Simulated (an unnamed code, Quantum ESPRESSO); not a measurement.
# AgBr (Fm-3m): phonons by linear response, part 2 of 4

Wanted: phonon bands, density of states and zone-centre response of AgBr (Fm-3m).

Quantum ESPRESSO 7.5; DFT LDA, scalar-relativistic, plane waves, JTH PAW pseudopotentials.

So far. Step 2 (A probe with smearing): A gap of 0.37 eV opens on this mesh, so the crystal is taken as an insulator; the start stands at -4.2 GPa. Step 4 (Self-consistent run for the response): The cell stands at 0.032 GPa, close enough for phonons. The relaxed cell has a = 5.584 Å (conventional setting).

The database entry behind the starting cell differs from later determinations by our own check (about 0.6 % short of the room-temperature cell), so it need not match the best structure at ambient conditions.

## 5. Phonons on a q mesh

Linear response treats each wavevector in the unit cell, with no supercell; the 4×4×4 mesh fixes the range of the force constants to be had.

Contents of ph.in:

```
phonons
&INPUTPH
  prefix = 'x'
  outdir = './tmp'
  fildyn = 'x.dyn'
  tr2_ph = 1.0d-18
  epsil  = .true.
  ldisp  = .true.
  nq1    = 4
  nq2    = 4
  nq3    = 4
/
```

Run with:

```console
$ OMP_NUM_THREADS=1 mpirun -n 4 ph.x -nk 4 -in ph.in > ph.out
```

Numbers of over 12 decimals in the logs are rounded to 6 here.

The log of the run:

```text
[banners, grids, parts of the stress and lines that vanish by symmetry left out]
[banner, memory and clock lines left out]
Program PHONON v.7.5

[...]
Exchange-correlation= PW
                           (   1   4   0   0   0   0   0)
[...]
(   8 q-points):
[...]
kinetic-energy cut-off    =      40.0000  Ry
     charge density cut-off    =     200.0000  Ry
     convergence threshold     =      1.0E-18
[...]
Exchange-correlation= PW
                           (   1   4   0   0   0   0   0)
[...]
q = (   0.0000000   0.0000000   0.0000000 )
     49 Sym.Ops. (with q -> -q+G )
     G cutoff =  564.1196  (  14163 G-vectors)     FFT grid: ( 36, 36, 36)
     G cutoff =  451.2957  (   9985 G-vectors)  smooth grid: ( 32, 32, 32)
     number of k points=    72
[...]
Mode symmetry, O_h (m-3m)  point group:
[...]
Dielectric constant
[...]
End of electric fields calculation
          Dielectric constant in cartesian axis
          (       6.877139533      -0.000000000      -0.000000000 )
          (       0.000000000       6.877139533      -0.000000000 )
          (      -0.000000000       0.000000000       6.877139533 )
          Effective charges (d Force / dE) in cartesian axis without acoustic sum rule applied (asr)
           atom    1  Ag    Mean Z*:        1.50656
      Ex  (        1.50656       -0.00000        0.00000 )
      Ey  (       -0.00000        1.50656        0.00000 )
      Ez  (        0.00000        0.00000        1.50656 )
           atom    2  Br    Mean Z*:       -1.50668
      Ex  (       -1.50668        0.00000       -0.00000 )
      Ey  (        0.00000       -1.50668       -0.00000 )
      Ez  (       -0.00000       -0.00000       -1.50668 )
          Effective charges Sum: Mean:       -0.00012
[...]
Effective charges (d Force / dE) in cartesian axis with asr applied:
           atom    1  Ag    Mean Z*:        1.50662
[...]
atom    2  Br    Mean Z*:       -1.50662
[...]
Representation #   1 modes #   1   2   3
[...]
End of self-consistent calculation
     Convergence has been achieved
     Representation #   2 modes #   4   5   6
[...]
End of self-consistent calculation
     Convergence has been achieved
[...]
Dielectric constant in cartesian axis
          (       6.877139533      -0.000000000      -0.000000000 )
          (       0.000000000       6.877139533      -0.000000000 )
          (      -0.000000000       0.000000000       6.877139533 )
          Effective charges (d Force / dE) in cartesian axis without acoustic sum rule applied (asr)
           atom    1  Ag    Mean Z*:        1.50656
      Ex  (        1.50656       -0.00000        0.00000 )
      Ey  (       -0.00000        1.50656        0.00000 )
      Ez  (        0.00000        0.00000        1.50656 )
           atom    2  Br    Mean Z*:       -1.50668
      Ex  (       -1.50668        0.00000       -0.00000 )
      Ey  (        0.00000       -1.50668       -0.00000 )
      Ez  (       -0.00000       -0.00000       -1.50668 )
          Effective charges Sum: Mean:       -0.00012
[...]
Effective charges (d Force / dE) in cartesian axis with asr applied:
           atom    1  Ag    Mean Z*:        1.50662
[...]
atom    2  Br    Mean Z*:       -1.50662
[...]
Effective charges (d P / du) in cartesian axis
[...]
q = (    0.000000000   0.000000000   0.000000000 )
[...]
freq (    1) =       0.033340 [THz] =       1.112118 [cm-1]
     freq (    2) =       0.033340 [THz] =       1.112118 [cm-1]
     freq (    3) =       0.033340 [THz] =       1.112118 [cm-1]
     freq (    4) =       2.925756 [THz] =      97.592706 [cm-1]
     freq (    5) =       2.925756 [THz] =      97.592706 [cm-1]
     freq (    6) =       2.925756 [THz] =      97.592706 [cm-1]
[...]
Mode symmetry, O_h (m-3m)  point group:
     freq (   1-   3) =          1.1  [cm-1]   --> T_1u G_15  G_4- I
     freq (   4-   6) =         97.6  [cm-1]   --> T_1u G_15  G_4- I
[...]
Mode symmetry, C_3v (3m)   point group:
[...]
Representation #   1 mode #   1
[...]
End of self-consistent calculation
     Convergence has been achieved
     Representation #   2 mode #   2
[...]
End of self-consistent calculation
     Convergence has been achieved
     Representation #   3 modes #   3   4
[...]
Convergence has been achieved
     Representation #   4 modes #   5   6
[...]
Convergence has been achieved
[...]
q = (   -0.250000000   0.250000000  -0.250000000 )
[...]
freq (    1) =       1.105606 [THz] =      36.879040 [cm-1]
     freq (    2) =       1.105606 [THz] =      36.879040 [cm-1]
     freq (    3) =       2.218651 [THz] =      74.006243 [cm-1]
     freq (    4) =       2.645736 [THz] =      88.252254 [cm-1]
     freq (    5) =       2.645736 [THz] =      88.252254 [cm-1]
     freq (    6) =       4.168039 [THz] =     139.030813 [cm-1]
[...]
Mode symmetry, C_3v (3m)   point group:
     freq (   1-   2) =         36.9  [cm-1]   --> E    L_3
     freq (   3-   3) =         74.0  [cm-1]   --> A_1  L_1
     freq (   4-   5) =         88.3  [cm-1]   --> E    L_3
     freq (   6-   6) =        139.0  [cm-1]   --> A_1  L_1
[...]
Mode symmetry, D_3d (-3m)  point group:
[...]
Representation #   1 mode #   1
[...]
Convergence has been achieved
     Representation #   2 modes #   2   3
[...]
Convergence has been achieved
     Representation #   3 mode #   4
[...]
Convergence has been achieved
     Representation #   4 modes #   5   6
[...]
Convergence has been achieved
[...]
q = (    0.500000000  -0.500000000   0.500000000 )
[...]
freq (    1) =       1.334395 [THz] =      44.510642 [cm-1]
     freq (    2) =       1.334395 [THz] =      44.510642 [cm-1]
[...]
Mode symmetry, D_3d (-3m)  point group:
     freq (   1-   2) =         44.5  [cm-1]   --> E_g  L_3
     freq (   3-   4) =         73.3  [cm-1]   --> E_u  L_3'
     freq (   5-   5) =        104.7  [cm-1]   --> A_2u L_2'
     freq (   6-   6) =        142.8  [cm-1]   --> A_1g L_1
[...]
Mode symmetry, C_4v (4mm)  point group:
[...]
Convergence has been achieved
[...]
Convergence has been achieved
[...]
Convergence has been achieved
[...]
Convergence has been achieved
[...]
q = (    0.000000000   0.500000000   0.000000000 )
[...]
Mode symmetry, C_4v (4mm)  point group:
     freq (   1-   2) =         23.7  [cm-1]   --> E    G_5 D_5
     freq (   3-   3) =         88.0  [cm-1]   --> A_1  G_1 D_1
     freq (   4-   5) =        111.4  [cm-1]   --> E    G_5 D_5
     freq (   6-   6) =        117.8  [cm-1]   --> A_1  G_1 D_1
[...]
Mode symmetry, C_s (m)     point group:
[...]
q = (    0.750000000  -0.250000000   0.750000000 )
[...]
Mode symmetry, C_s (m)     point group:
     freq (   1-   1) =         43.2  [cm-1]   --> A''
     freq (   2-   2) =         60.0  [cm-1]   --> A'
     freq (   3-   3) =         70.1  [cm-1]   --> A'
     freq (   4-   4) =        102.6  [cm-1]   --> A''
     freq (   5-   5) =        114.8  [cm-1]   --> A'
     freq (   6-   6) =        141.3  [cm-1]   --> A'
[...]
Mode symmetry, C_2v (mm2)  point group:
[...]
q = (    0.500000000   0.000000000   0.500000000 )
[...]
Mode symmetry, C_2v (mm2)  point group:
     freq (   1-   1) =         35.3  [cm-1]   --> B_2  D_4  S_4
     freq (   2-   2) =         50.1  [cm-1]   --> B_1  D_3  S_3
     freq (   3-   3) =         74.4  [cm-1]   --> B_1  D_3  S_3
     freq (   4-   4) =         94.9  [cm-1]   --> A_1  D_1  S_1
     freq (   5-   5) =        125.1  [cm-1]   --> B_2  D_4  S_4
     freq (   6-   6) =        129.6  [cm-1]   --> A_1  D_1  S_1
[...]
Mode symmetry, D_4h(4/mmm) point group:
[...]
Convergence has been achieved
[...]
Convergence has been achieved
[...]
Convergence has been achieved
[...]
Convergence has been achieved
[...]
q = (    0.000000000  -1.000000000   0.000000000 )
[...]
freq (    5) =       3.680697 [THz] =     122.774821 [cm-1]
     freq (    6) =       4.424591 [THz] =     147.588483 [cm-1]
[...]
Mode symmetry, D_4h(4/mmm) point group:
     freq (   1-   2) =         31.2  [cm-1]   --> E_u  X_5' M_5'
     freq (   3-   3) =         49.8  [cm-1]   --> A_2u X_4' M_4'
     freq (   4-   5) =        122.8  [cm-1]   --> E_u  X_5' M_5'
     freq (   6-   6) =        147.6  [cm-1]   --> A_2u X_4' M_4'
[...]
Mode symmetry, D_2d (-42m) point group:
[...]
Representation #   1 mode #   1
[...]
Convergence has been achieved
     Representation #   2 mode #   2
[...]
Convergence has been achieved
     Representation #   3 modes #   3   4
[...]
End of self-consistent calculation
     Convergence has been achieved
     Representation #   4 modes #   5   6
[...]
End of self-consistent calculation
     Convergence has been achieved
[...]
q = (   -0.500000000  -1.000000000   0.000000000 )
[...]
freq (    1) =       1.269616 [THz] =      42.349824 [cm-1]
     freq (    2) =       1.269616 [THz] =      42.349824 [cm-1]
     freq (    3) =       2.501781 [THz] =      83.450435 [cm-1]
     freq (    4) =       3.124512 [THz] =     104.222513 [cm-1]
     freq (    5) =       4.085229 [THz] =     136.268583 [cm-1]
     freq (    6) =       4.085229 [THz] =     136.268583 [cm-1]
[...]
Mode symmetry, D_2d (-42m) point group:
     freq (   1-   2) =         42.3  [cm-1]   --> E    X_5  W_3
     freq (   3-   3) =         83.5  [cm-1]   --> B_2  X_3  W_2
     freq (   4-   4) =        104.2  [cm-1]   --> A_1  X_1  W_1
     freq (   5-   6) =        136.3  [cm-1]   --> E    X_5  W_3
```

Numbers from this step:

* miss of the charge sum rule: 1.20e-4 e
* largest acoustic frequency at the zone centre before the sum rule: 1.11 cm⁻¹
* highest optical zone-centre mode (no LO-TO term): 97.59 cm⁻¹
* lowest optical zone-centre mode: 97.59 cm⁻¹
* mean high-frequency dielectric constant: 6.877
* largest Born charge in size (third of the trace): 1.507 e
* lowest mode on the q mesh (acoustic ones at the zone centre apart): 23.66 cm⁻¹

Frequencies (cm⁻¹) at each irreducible wavevector; negative means imaginary. Frequencies by wavevector:

```
  q (fractions)  star  mode 1  mode 2  mode 3  mode 4  mode 5  mode 6
          0 0 0     1    1.11    1.11    1.11   97.59   97.59   97.59
       0 0 0.25     8   36.88   36.88   74.01   88.25   88.25     139
       0 0 -0.5     4   44.51   44.51   73.29   73.29   104.7   142.8
    0 0.25 0.25     6   23.66   23.66   88.04   111.4   111.4   117.8
    0 0.25 -0.5    24   43.19   59.99   70.13   102.6   114.8   141.3
   0 0.25 -0.25    12   35.35   50.14    74.4    94.9   125.1   129.6
    0 -0.5 -0.5     3   31.19   31.19   49.83   122.8   122.8   147.6
0.25 -0.5 -0.25     6   42.35   42.35   83.45   104.2   136.3   136.3
```

Born charge (rows field, columns displacement), before the sum rule (e), principal values of the symmetric part by kind of site:

```
atom  atoms with these values    low  middle   high   mean
 Ag1                        1   1.51    1.51   1.51   1.51
 Br2                        1  -1.51   -1.51  -1.51  -1.51
```

In full for Br2:

```
-1.51  0.00  0.00
 0.00 -1.51  0.00
 0.00  0.00 -1.51
```

High-frequency dielectric tensor:

```
6.88 0.00 0.00
0.00 6.88 0.00
0.00 0.00 6.88
```

The acoustic modes at Γ come out as far as 1.1 cm⁻¹ from zero, where they should vanish, a small numerical error; the Born charges miss their sum rule by 1.2e-4 e, which is good.

## 6. Fourier transform to real space

The dynamical matrices of the mesh are Fourier-transformed to force constants in real space, after the long-range dipole part is taken out.

Contents of q2r.in:

```
&INPUT
  fildyn = 'x.dyn'
  zasr   = 'simple'
  flfrc  = 'x.fc'
/
```

Run with:

```console
$ q2r.x < q2r.in > q2r.out
```

The log of the run:

```text
[banners, grids, parts of the stress and lines that vanish by symmetry left out]
[banner, memory and clock lines left out]
Program Q2R v.7.5

  reading grid info from file x.dyn0

  reading force constants from file x.dyn1
 macroscopic fields = T
   6.87714   0.00000  -0.00000
  -0.00000   6.87714   0.00000
[...]
na=            1
[...]
na=            2
[...]
0.00000  -1.50668  -0.00000
  -0.00000  -0.00000  -1.50668
  alpha Ewald:    2.820598
  nqs=            1
 q=   0.00000000  0.00000000  0.00000000
  reading force constants from file x.dyn2
  alpha Ewald:    2.820598
  nqs=            8
 q=  -0.25000000  0.25000000 -0.25000000
[...]
reading force constants from file x.dyn7
  alpha Ewald:    2.820598
  nqs=            3
[...]
reading force constants from file x.dyn8
  alpha Ewald:    2.820598
  nqs=            6
[...]
q=  -1.00000000 -0.50000000  0.00000000
 q=   0.00000000 -0.50000000 -1.00000000

      q-space grid ok, #points =   64

      fft-check success (sum of imaginary terms < 10^-12)
```

## 7. Dispersion

From the force constants any wavevector is cheap; points of the mesh come back as solved, but for the sum rule and, in polar crystals, the LO-TO term at Γ; the rest is interpolation.

Contents of matdyn.in:

```
&INPUT
  asr              = 'simple'
  flfrc            = 'x.fc'
  flfrq            = 'x.freq'
  flvec            = 'x.modes'
  q_in_band_form   = .true.
  q_in_cryst_coord = .true.
/
8
  0.0000000   0.0000000   0.0000000  12  ! GAMMA
  0.0000000   0.5000000   0.5000000  12  ! X
 -0.0000000   0.6250000   0.3750000   1  ! U
 -0.3750000   0.3750000  -0.0000000  12  ! K
  0.0000000   0.0000000   0.0000000  12  ! GAMMA
 -0.0000000   0.5000000  -0.0000000  12  ! L
 -0.2500000   0.5000000   0.2500000  12  ! W
  0.0000000   0.5000000   0.5000000   1  ! X
```

Run with:

```console
$ matdyn.x -in matdyn.in > matdyn.out
```

The log of the run:

```text
[banner, memory and clock lines left out]
Program MATDYN v.7.5

 mass for atomic type   1 not given; uses mass from file x.fc
 mass for atomic type   2 not given; uses mass from file x.fc
```

Numbers from this step:

```yaml
lowest_frequency_on_the_path: 0 cm⁻¹
```

Matdyn.x, sum rule simple. Phonon branches along the path, in cm⁻¹:

```
    point  branch 1  branch 2  branch 3  branch 4  branch 5  branch 6
        Γ         0         0         0        98        98       133
  halfway        24        24        88       111       111       118
        X        31        31        50       123       123       148
  halfway        36        46        49       118       126       146
        U        45        46        70       106       130       142
jump to K        45        46        70       106       130       142
  halfway        29        47        75        86       115       131
        Γ         0         0         0        98        98       133
  halfway        37        37        74        88        88       139
        L        44        44        73        73       105       143
  halfway        47        57        84        88       112       142
        W        42        42        83       104       136       136
  halfway        35        48        59       116       127       144
        X        31        31        50       123       123       148
```

The phonon branches as a text plot (rows in cm⁻¹):

```
    145 |          *******                     ********      ****
    138 |         *       **              *****        ******
    132 |***     *       *****************              ** **
    126 |   *         ***     *                        *     ***
    120 |    ***********       *                              ***
    114 |      **       *       *                     *      *
    108 |     *          *       **              *   *     **
    101 |  ***                     **           * ***    **
     95 |**               ** ***    *******    *       **
     89 |      **           *      *       ** *      **
     83 |     *                 * *          **      *******
     77 |        *        ** ** **          *  **  **       *
     71 |    *    *            *                 **
     65 |                *        *        *                 *
     58 |          *                                ***
     52 |   *       *** *   ****   *      *        *   *      ***
     46 |              *****    **             *********** ****
     40 |  *           **   **    *      *   **           ***  *
     34 |           ****      **    *      **                ****
     28 |       ****            ** *    * *
     22 | *   **                  * *    *
     15 |   **                     * ** *
      9 |  *                        ***
      3 |**                          ***
         Γ           X  U|K            Γ         L        W     X
```

All branches are real along the path.

## 8. Density of states

Sums over the zone need many more wavevectors than were solved, so the interpolation is sampled on a dense mesh.

Contents of matdyn.in:

```
&INPUT
  asr    = 'simple'
  flfrc  = 'x.fc'
  dos    = .true.
  fldos  = 'x.dos'
  nk1    = 14
  nk2    = 14
  nk3    = 14
  deltaE = 0.3
/
```

Run with:

```console
$ matdyn.x -in matdyn.in > matdyn.out
```

The log of the run:

```text
[banner, memory and clock lines left out]
Program MATDYN v.7.5

 mass for atomic type   1 not given; uses mass from file x.fc
 mass for atomic type   2 not given; uses mass from file x.fc
```

Numbers from this step:

- share of modes beyond 3i cm⁻¹ on the dense interpolated mesh: 0
- zero-point energy per atom: 15.78 meV
- heat capacity at 300 K: 24.54 J/(mol atoms K)
- vibrational entropy at 300 K: 50.31 J/(mol atoms K)

The phonon density of states has structure finer than the step of the table below, so its rows give means over 5 cm⁻¹, whole bins alone (the curve runs from 0 to 148 cm⁻¹). Peaks (cm⁻¹: height): total 45.9: 0.0949, 72.9: 0.0873, 94.5: 0.0701, 102.6: 0.0630, 141.3: 0.121; Ag 42.3: 0.0513, 72.9: 0.0724, 94.5: 0.0481, 102.6: 0.0354; Br 45.9: 0.0510, 141.3: 0.105.

Tetrahedra. Table of phonon density of states by wavenumber; means over each step; values in 1/cm⁻¹/cell:

```
wavenumber (cm⁻¹)    total       Ag       Br
                5   1.1e-4   6.3e-5   4.5e-5
               10  0.00102   5.9e-4   4.3e-4
               15  0.00319  0.00186  0.00133
               20  0.00755  0.00450  0.00306
               25   0.0159  0.00981  0.00605
               30   0.0324   0.0210   0.0114
               35   0.0526   0.0347   0.0179
               40   0.0687   0.0445   0.0242
               45   0.0828   0.0446   0.0382
               50   0.0617   0.0328   0.0289
               55   0.0583   0.0314   0.0269
               60   0.0334   0.0205   0.0129
               65   0.0156   0.0110  0.00462
               70   0.0321   0.0240  0.00809
               75   0.0734   0.0569   0.0165
               80   0.0496   0.0376   0.0120
               85   0.0372   0.0277  0.00947
               90   0.0431   0.0276   0.0155
               95   0.0602   0.0386   0.0216
              100   0.0525   0.0266   0.0258
              105   0.0496   0.0226   0.0270
              110   0.0395   0.0143   0.0251
              115   0.0358   0.0115   0.0243
              120   0.0340  0.00978   0.0243
              125   0.0392  0.00970   0.0295
              130   0.0468  0.00994   0.0369
              135   0.0548  0.00919   0.0457
              140   0.0997   0.0136   0.0861
              145   0.0191  0.00274   0.0163
```

Harmonic thermodynamic functions per atom, summed over the density of states scaled to three modes an atom; melting is ignored. Thermodynamic functions:

```
T (K)  F_vib (meV/atom)  S (J/mol-atom/K)  C_V (J/mol-atom/K)
    0             15.78                 0                   0
   50             13.63             11.24               15.55
  100              4.18             24.42               21.72
  200            -30.25             40.44               24.06
  300            -77.61             50.31               24.54
  400            -133.6              57.4               24.72
  500            -196.1             62.92                24.8
  600            -263.7             67.45               24.84
  700            -335.6             71.28               24.87
  800            -411.3              74.6               24.89
  900            -490.1             77.53                24.9
 1000            -571.9             80.16               24.91
```

At 300 K the heat capacity has reached 98 % of the Dulong-Petit value.

(Part 2 of 4 ends here.)

[Host names and launcher messages were left out of these logs when they were recorded.]

[Logs are printed without paths, hosts, clocks, repeated set-up lines and the standing remarks that a program may print on its own settings, such as how far it seeks lower states.]

[Hosts, paths, dates, database ids (printed as entryN), source tags and the programs' standing remarks are cut or masked in the printed files.]
